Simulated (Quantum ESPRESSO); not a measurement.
```
Bands by layer and vacuum level of monolayer T-CdBr2
1.0
     3.95000    0.00000    0.00000
    -1.97500    3.42080    0.00000
     0.00000    0.00000   18.11167
Br Cd
2 1
Direct
  0.33333 0.66667 0.58608
  0.00000 0.00000 0.41392
  0.66667 0.33333 0.50000
# method: DFT, PBEsol, plane waves, ultrasoft GBRV pseudopotentials, scalar-relativistic
# program: Quantum ESPRESSO 7.5
# settings of one run: cutoff 544.2 eV, 12×12×1 k-mesh, fd occupations, smearing width 0.02 eV, gbrv-pbesol-1.5, 21 bands, spectral half width 0.15 eV, supercell matrix ([1, 0, 0], [0, 1, 0], [0, 0, 1]), primitive lattice ([3.95, 0.0, 0.0], [-1.975, 3.420799, 0.0], [0.0, 0.0, 18.111666]) Å, weights of the smooth orbitals' plane-wave coefficients, renormalised
# notes: Spin–orbit coupling is left out, which matters for the heavy atoms here. The affinity uses the Kohn–Sham gap, which is too small, so the true affinity is lower and the true ionisation potential usually higher.
# ionisation potential: 7.15 eV
# electron affinity (Kohn–Sham): 3.83 eV
```

Wall times in the study that this comes from, which may hold more runs than are used here (CdBr2, 3 atoms, cutoff 544.2 eV), on shared hosts:

| program | run | level | k-mesh | hardware | wall time |
| --- | --- | --- | --- | --- | --- |
| Quantum ESPRESSO's pw.x | relaxation of atoms | PBEsol+D3(BJ) | 6×6×1 | 4 MPI ranks of Intel Xeon at 2.50GHz (Skylake/Cascade Lake) | 2.1 min |
| Quantum ESPRESSO's pw.x | SCF | PBEsol | 12×12×1 | 4 MPI ranks of Intel Xeon at 2.50GHz (Skylake/Cascade Lake) | 1.7 min |
| Quantum ESPRESSO's pp.x and average.x | post-processing | PBEsol | 12×12×1 | 1 thread of Intel Xeon at 2.50GHz (Skylake/Cascade Lake) | 5.9 s |
| Quantum ESPRESSO's pw.x | bands at fixed density | PBEsol | – | 4 MPI ranks of Intel Xeon at 2.50GHz (Skylake/Cascade Lake) | 2.5 min |
| Quantum ESPRESSO's pw.x | SCF | PBEsol | 8×8×8 | 4 MPI ranks of Intel Xeon at 2.50GHz (Skylake/Cascade Lake) | 1.9 min |

Each time is that of one step. Some steps read the files of earlier runs, which need not all be listed here.

[Logs are printed without paths, hosts, clocks, repeated set-up lines and the standing remarks that a program may print on its own settings, such as how far it seeks lower states.]

[Hosts, paths, dates, database ids (printed as entryN), source tags and the programs' standing remarks are cut or masked in the printed files.]

[Maps of the electrostatic potential energy from the unnamed code leave out the sawtooth potential of an applied field or a dipole correction, so their vacuum need not be flat; work functions include it.]
